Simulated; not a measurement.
# Charge state −1 of Br_N in GaN (F-43m), part 2 of 2

Aim: the structure, spin and electronic states of Br_N in GaN (F-43m) with charge −1. The model is a cell of 54 host atoms with 1 N taken out and 1 Br put in.

Plane-wave PAW DFT, r2SCAN; relaxation and single points of a defect supercell at fixed charge in a uniform background.

So far: The structure; Relaxing the atoms, r2SCAN.

## 3. Single point on the relaxed structure

Level of this step: plane-wave PAW DFT, r2SCAN; single point of a charged defect supercell on the structure relaxed with r2SCAN; PAW set soft_1.

This run also reports how far each state near the gap is spread, and the spin density at the nuclei.

qm1_M1.point/input.yaml reads:

```yaml
crystal:
  checkpoint: "../qm1_M1.relax.run"
  host: checkpoint
total_charge: -1
basis:
  ecutwfc: 500
  xc_grid: 2
hamiltonian:
  xc: r2scan
  pseudopotentials: { kind: paw, paw: { folder: soft_1 } }
kpoints:
  mp_grid: { grid: [2, 2, 2], shift: [0.5, 0.5, 0.5] }
magnetization:
  spin_polarized: true
  initial_magnetization: 1
  spin_locking: { lock_magnetization: hard }
scf:
  occupations: { method: fixed }
  max_iter: 60
output:
  forces: true
  eigenvalues: true
  charged_corrections:
    epsilon: 6.0
    static_epsilon: 10.56
    defect_position: [0.416667, 0.416667, 0.416667]
  eigenstates: { localisation: true }
  populations: true
  efg: {}
checkpoint:
  read: "../qm1_M1.relax.run"
  write: "../qm1_M1.point.run"
  compress: false
  write_wavefunctions: false
  write_every: 100000
```

On the command line:

```
$ dft run input.yaml --threads 4 --pin off --max-ram 15073MiB --backend cpu --events-out ev --progress --plain --runs-dir out
```

Numbers of over 12 decimals in the logs are rounded to 6 here.

Log:

```text
[...]
crystal.checkpoint: the structure is that of <dir>, a `relax` run, at its step 18: its result, under r2scan at a charge of -1 e; 54 atoms read, 0 with a starting moment; crystal.structure_sha256 for this input is
[...]
Crystal: 54 atoms, lattice volume = 614.353 Å³
Basis set: ecut = 500 eV, 15593 PW (Γ), exchange–correlation on 144×144×144 points (8 copies of the dense FFT grid, shifted against one another)
Bands: 299, of which v1, the nominal top of the filled ones, is band 245 counted from 1 (244 counted from 0)
Symmetry: 1 space group operations
[...]
k-points: 4 of 8 (time reversal used)
[...]
Stability of the state it starts from, as read at its close in the collinear treatment: not read, because the mixer in use, unlike msr1, does not test its closes by its own steps (another_mixer); its run was given moments
Starting moments: Σ|m| = 1 μB on 54 of 54 sites; this step starts from the density that it was given
[...]
SCF iter   1: F=—  HF=-115150.169925 eV  |F-HF|=—  |Δ(HF+E_count)|=         —  Δρ=4.02e-7 (↑3.95e-7 ↓4.02e-7)  dr2=3.50e-9  dr2_τ=1.92e-11  dr2_m=1.68e-12  M=1.000 μB ∫|m|=1.128 μB  β_m=1.20  ethr=2.27e-12  ⟨swp⟩=3.0  Hψ=5881  notcnv=0
[...]
SCF iter   2: F=-115150.169925 eV  HF=-115150.169925 eV  |F-HF|=3.06e-9  |Δ(HF+E_count)|=   3.23e-9  Δρ=3.17e-7 (↑3.17e-7 ↓3.17e-7)  dr2=2.20e-9  dr2_τ=1.13e-11  dr2_m=2.57e-13  M=1.000 μB ∫|m|=1.128 μB  ethr=1.00e-12  ⟨swp⟩=2.0  Hψ=4380  notcnv=0
SCF 1 converged in 2 iterations: F = -115150.169925 eV  dr2 = 2.20e-9
[...]
this state was not tested for a lower state beside it, because the mixer in use, unlike msr1, does not test its closes by its own steps (another_mixer; see scf.mixing.algorithm and scf.lower_state_search)
SCF converged after 2 iterations
Magnetization: 1.0000 μB (245.0000 up, 244.0000 down)
Absolute magnetization: 1.1341 μB (∫|ρ↑−ρ↓|, with the PAW one-centre terms)
[...]
Per-site moments (μB) at R_I (Å): [(0.0011994, 0.796505), (0.037617, 0.796505), (0.0052725, 0.788768), [... 51 left out ...]
Free energy (F): -115150.169925 eV
[...]
Internal energy: -115150.169925 eV  (E = F + TS)
E sigma→0 (E₀):  -115150.169925 eV
Fermi energy:    12.842194 (↑ 12.842194, ↓ 12.642782) eV
[...]
--- Forces (eV/Å), atoms counted from 1 ---
  atom   1  Ga    -0.00100847     0.00064821     0.00126291
  atom   2  N      0.00130972    -0.00069332    -0.00001272
  [... 9 atoms left out ...]
  atom  12  N     -0.00069256     0.00015534     0.00037899
  [... 9 atoms left out ...]
  atom  22  N      0.00060542    -0.00120570    -0.00119036
  [... 1 atom left out ...]
  atom  24  N      0.00091147     0.00017450    -0.00170767
  [... 2 atoms left out ...]
  atom  27  Ga    -0.00001360    -0.00123157    -0.00223030
  atom  28  Br     0.00249329    -0.00232113    -0.00520556
  atom  29  Ga     0.00086431    -0.00014782    -0.00386488
  [... 2 atoms left out ...]
  atom  32  N     -0.00147797    -0.00167995    -0.00052884
  atom  33  Ga     0.00440430    -0.00427762     0.00080400
  [... 6 atoms left out ...]
  atom  40  N     -0.00089703     0.00119908    -0.00219327
  [... 4 atoms left out ...]
  atom  45  Ga    -0.00276272     0.00404006     0.00234232
  [... 9 atoms left out ...]
  max |Σ_I F_I| component: 4.02e-3 eV/Å
--- PAW observables at the nuclei: V_zz in 10²¹ V/m², potentials from the cell's mean, atoms counted from 1 ---
  [... 22 lines on atoms farther from the defect left out ...]
  atom  12  N  V_zz =    +1.416675   η = 0.9068   by run symmetry: allowed
            electrostatic potential = -518.204403 V   contact ρ = 1412.540872 e/Å³   contact ρ_s (e/Å³): all electrons -0.041859, valence -0.040225
  [... 18 lines on atoms farther from the defect left out ...]
  atom  22  N  V_zz =    -1.641576   η = 0.2091   by run symmetry: allowed
[...]
atom  24  N  V_zz =    +1.377483   η = 0.6872   by run symmetry: allowed
[...]
atom  27  Ga V_zz =    -1.171996   η = 0.6482   by run symmetry: allowed
[...]
atom  28  Br V_zz =    -8.754605   η = 0.4848   by run symmetry: allowed
[...]
atom  29  Ga V_zz =   +17.948863   η = 0.0980   by run symmetry: allowed
[...]
atom  32  N  V_zz =    +1.376162   η = 0.6878   by run symmetry: allowed
[...]
atom  33  Ga V_zz =   +17.936015   η = 0.0975   by run symmetry: allowed
[...]
atom  40  N  V_zz =    -1.556802   η = 0.6595   by run symmetry: allowed
[...]
atom  45  Ga V_zz =    +9.779320   η = 0.2304   by run symmetry: allowed
[...]
--- Charged-cell corrections in eV (Makov–Payne, q = -1.000 e, ε = 6.000 of the electrons, 10.560 with the ions) ---
[...]
E_corr1          = +0.407697  (monopole, q²α_M/2εL)
  F Makov-Payne    = n/a  (the rows are of the electrons' constant alone; dft place-levels tells what screens the charge)
[...]
--- Band table (eV; the first three rows and the last of 8) ---
[...]
[... further k-points left out ...]
--- Löwdin populations: 54 sites ---
  site symbol       q [e]    m [muB]
     0     Ga     12.1877     0.0056
     1      N      5.8206     0.0495
  [... 9 atoms left out ...]
    11      N      5.8199    -0.0004
  [... 9 atoms left out ...]
    21      N      5.8401     0.0188
  [... 1 atom left out ...]
    23      N      5.8238     0.0035
  [... 2 atoms left out ...]
    26     Ga     12.5113     0.0340
    27     Br      6.7710     0.0009
    28     Ga     12.2636     0.0014
  [... 2 atoms left out ...]
    31      N      5.8238     0.0035
    32     Ga     12.2636     0.0014
  [... 6 atoms left out ...]
    39      N      5.8308     0.0731
  [... 4 atoms left out ...]
    44     Ga     12.3936     0.2273
  [... 9 atoms left out ...]
  spilling = 0.001941 (of n_electrons = 489.000000)
```

Elapsed: 2.1 min, on 4 threads of Arm Neoverse V1, shared host; peak memory 4.8 GiB.

States next to the filling edge at the first k-point, on the run's own zero (eigenstates.tsv). The participation number counts the atoms that a state is spread over, of 54; bands count from 0.

| spin | band | energy (eV) | occupation | participation | largest share on | share |
| --- | --- | --- | --- | --- | --- | --- |
| down | 238 | 9.054 | 1.00 | 20.6 | N10 | 0.12 |
| down | 239 | 9.211 | 1.00 | 32.7 | N22 | 0.06 |
| down | 240 | 9.238 | 1.00 | 27.2 | N10 | 0.10 |
| down | 241 | 9.647 | 1.00 | 32.6 | N22 | 0.05 |
| down | 242 | 9.653 | 1.00 | 30.4 | N10 | 0.07 |
| down | 243 | 12.223 | 1.00 | 28.2 | Ga27 | 0.12 |
| down | 244 | 12.953 | 0.00 | 31.9 | Ga27 | 0.11 |
| down | 245 | 13.817 | 0.00 | 21.1 | Ga45 | 0.16 |
| down | 246 | 14.142 | 0.00 | 42.2 | Ga29 | 0.06 |
| down | 247 | 14.198 | 0.00 | 34.5 | Ga33 | 0.07 |
| down | 248 | 14.507 | 0.00 | 43.1 | Ga35 | 0.05 |
| up | 239 | 9.185 | 1.00 | 33.0 | N22 | 0.06 |
| up | 240 | 9.209 | 1.00 | 27.7 | N10 | 0.10 |
| up | 241 | 9.622 | 1.00 | 32.1 | N22 | 0.05 |
| up | 242 | 9.628 | 1.00 | 30.4 | N10 | 0.07 |
| up | 243 | 12.005 | 1.00 | 31.6 | Ga27 | 0.08 |
| up | 244 | 12.549 | 1.00 | 20.6 | Ga27 | 0.11 |
| up | 245 | 13.227 | 0.00 | 42.6 | Ga45 | 0.08 |
| up | 246 | 14.118 | 0.00 | 42.6 | Ga29 | 0.06 |
| up | 247 | 14.186 | 0.00 | 34.6 | Ga33 | 0.07 |
| up | 248 | 14.463 | 0.00 | 43.5 | Ga35 | 0.04 |
| up | 249 | 14.652 | 0.00 | 45.8 | Ga29 | 0.04 |

Under r2SCAN at the first k-point of a 2×2×2 shifted mesh, the highest filled state is spin up, spread over 21 of 54 atoms, and the lowest empty one, 0.40 eV above it, is spin down, spread over 32 of 54 atoms.

Löwdin populations of the atoms near the centre, and their excess over far atoms of the same element, which can also hold differences between inequivalent host sites (the log counts sites from 0):

| atom | distance from the centre (Å) | electrons | excess |
| --- | --- | --- | --- |
| Br28 | 0.12 | 6.771 | - |
| Ga29 | 2.32 | 12.264 | 0.061 |
| Ga33 | 2.32 | 12.264 | 0.061 |
| Ga45 | 2.58 | 12.394 | 0.191 |
| Ga27 | 2.70 | 12.511 | 0.309 |
| N24 | 3.20 | 5.824 | 0.002 |
| N32 | 3.20 | 5.824 | 0.002 |
| N22 | 3.21 | 5.840 | 0.018 |

The largest moments in the atoms' spheres: N44 0.06, N40 0.06, N46 0.05, Ga45 0.04, N8 0.04, N4 0.04 μB.

Contact couplings A = (2/3) μ0 ge μB gN μN ρs / (2S h), for each element's most abundant magnetic isotope:

| atom | isotope | distance from the centre (Å) | contact spin density (e/Å³) | A (MHz) |
| --- | --- | --- | --- | --- |
| Ga45 | 69Ga | 2.58 | 5.84 | 930.6 |
| Ga27 | 69Ga | 2.70 | 0.712 | 113.6 |
| Ga49 | 69Ga | 3.74 | 0.396 | 63.2 |
| Ga41 | 69Ga | 3.73 | 0.396 | 63.2 |
| Ga47 | 69Ga | 3.75 | 0.320 | 51.1 |
| Ga51 | 69Ga | 3.75 | 0.320 | 51.1 |
| N46 | 14N | 3.25 | 1.05 | 50.4 |
| N44 | 14N | 3.22 | 0.880 | 42.1 |
| N40 | 14N | 3.21 | 0.880 | 42.1 |
| N2 | 14N | 5.49 | 0.779 | 37.3 |

From the caveats of place-levels on the r2SCAN run of this state at a 2×2×2 shifted mesh, each cut to its opening words:

- charge −1 (1 μB): it parts from the run at its places by a charge that spreads by about 1.9 Å along one vector (1.3 Å or more is wide), by its potential at epsilon 6, taken for [...]
- charge −1 (1 μB): a band-filling correction moves a carrier to the host's band edge, which changes its energy by -1.276 eV
- charge −1 (1 μB): its alignment with the host at atomic sites is doubtful: the mean over the far sites moves by +0.0753 eV from their farther parts to their nearer, more than [...]
- charge −1 (1 μB): flagged: stability check not made

## 4. Outcome

| Property | Result |
| --- | --- |
| charge | −1 |
| total moment | 1.00 μB, locked in the input |
| energy gained in the first finished relaxation of this state as set up | 11.92 eV, from the randomly displaced start |
| largest displacement from the ideal sites | 0.75 Å |
| neighbours of Br28 | Ga 2.39, Ga 2.39, Ga 2.53, Ga 2.61, N 3.12, N 3.12, N 3.14, N 3.14 Å |
| move of Br28 off its site | 0.12 Å |
| highest filled state at the first k-point | spin up, spread over 21 of 54 atoms |
| lowest empty state at the first k-point | 0.40 eV above it, spin down, spread over 32 of 54 atoms |

**Reading.** At charge −1 the cell relaxes by 11.92 eV from its start (a figure that depends in part on that start) in its first finished relaxation; after the last one (r2SCAN) atoms stand up to 0.75 Å from the ideal sites; at the first k-point the highest filled state is spread over 21 of 54 atoms and the lowest empty one lies 0.40 eV above it. place-levels (r2SCAN) holds charge −1 at 1 μB, and puts (0/−1) at 2.60 eV (with band filling) (no change of the lowest state) above the valence top, with a gap of 2.17 eV. The energy fell by 11.924 eV from the randomly displaced start; against the sites as typed, Ga27 ends farthest off, by 0.75 Å, once the mean shift is taken out. Against a neutral run at the same places, place-levels reads the difference in charge as wide (1.86 Å where it is widest against the cell, wide from 1.35 Å); the carrier so read can be that of either run. Under r2SCAN at a 2×2×2 shifted mesh, the place-levels run that reads this state adds a band-filling term of -1.28 eV, which it does where it finds carriers beyond a band edge of the host. Under r2SCAN the spin or a carrier reads as spread out; as far as it is, those hyperfine couplings shrink as the cell grows and aren't those of a centre alone. Keep in mind: r2SCAN makes the gap too small and tends to spread out bound carriers.

[Logs are printed without paths, hosts, clocks, repeated set-up lines and the standing remarks that a program may print on its own settings, such as how far it seeks lower states.]

[Hosts, paths, dates, database ids (printed as entryN), source tags and the programs' standing remarks are cut or masked in the printed files.]

[A defect's name tells the site on which it was built; relaxed atoms can leave that site.]

[For some hosts the program warned that the k-mesh of the response run may be too coarse for force constants and the static dielectric constant; such warnings are not shown here.]
